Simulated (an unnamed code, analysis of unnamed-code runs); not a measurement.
Computed results, one entry a study.

Migration in KAsF6 (R-3): V_F hop (2.5 Å), charge +1. The cell holds 63 atoms: 8 K, 8 As and 47 F. Its edges and angles: a = 9.871 Å, b = 9.871 Å, c = 9.871 Å, α = 98.2°, β = 98.2°, γ = 98.2°. It derives from KAsF6 (space group R-3). Nearest the centre at fractional (0.461, 0.375, 0.450): F36 at 0.22 Å, As57 at 1.51 Å, F22 at 2.17 Å, F42 at 2.35 Å, F31 at 2.79 Å, F51 at 2.80 Å, K1 at 2.83 Å, F35 at 2.96 Å. The cell carries charge +1. The calculation used plane-wave PAW DFT, PBEsol; relaxation of all atoms of a defect supercell at fixed charge in a uniform background (and 1 further level or step) in the unnamed code, with cutoff 420 eV, 1×1×1 k-mesh, hop length ideal 2.49614 Å in one of its runs. The barrier forward is 0.07 eV and the barrier backward is 0.07 eV. The end less start is 0.00 eV, the hop length is 1.33 Å and the band iterations, as the log counts them are 7. It took 3 runs, 7.3 min in all on 4 threads of Arm Neoverse V1, shared host (the runs of this entry). The top of the band lies 0.07 eV above the start and 0.07 eV above the end. The order of the top as a saddle was not checked for all atoms, so a bent path could be lower. The cell carries charge +1 in a uniform background. One k-point samples the zone, so gaps and level spacings can miss the band edges.

[Hosts, paths, dates, database ids (printed as entryN), source tags and the programs' standing remarks are cut or masked in the printed files.]
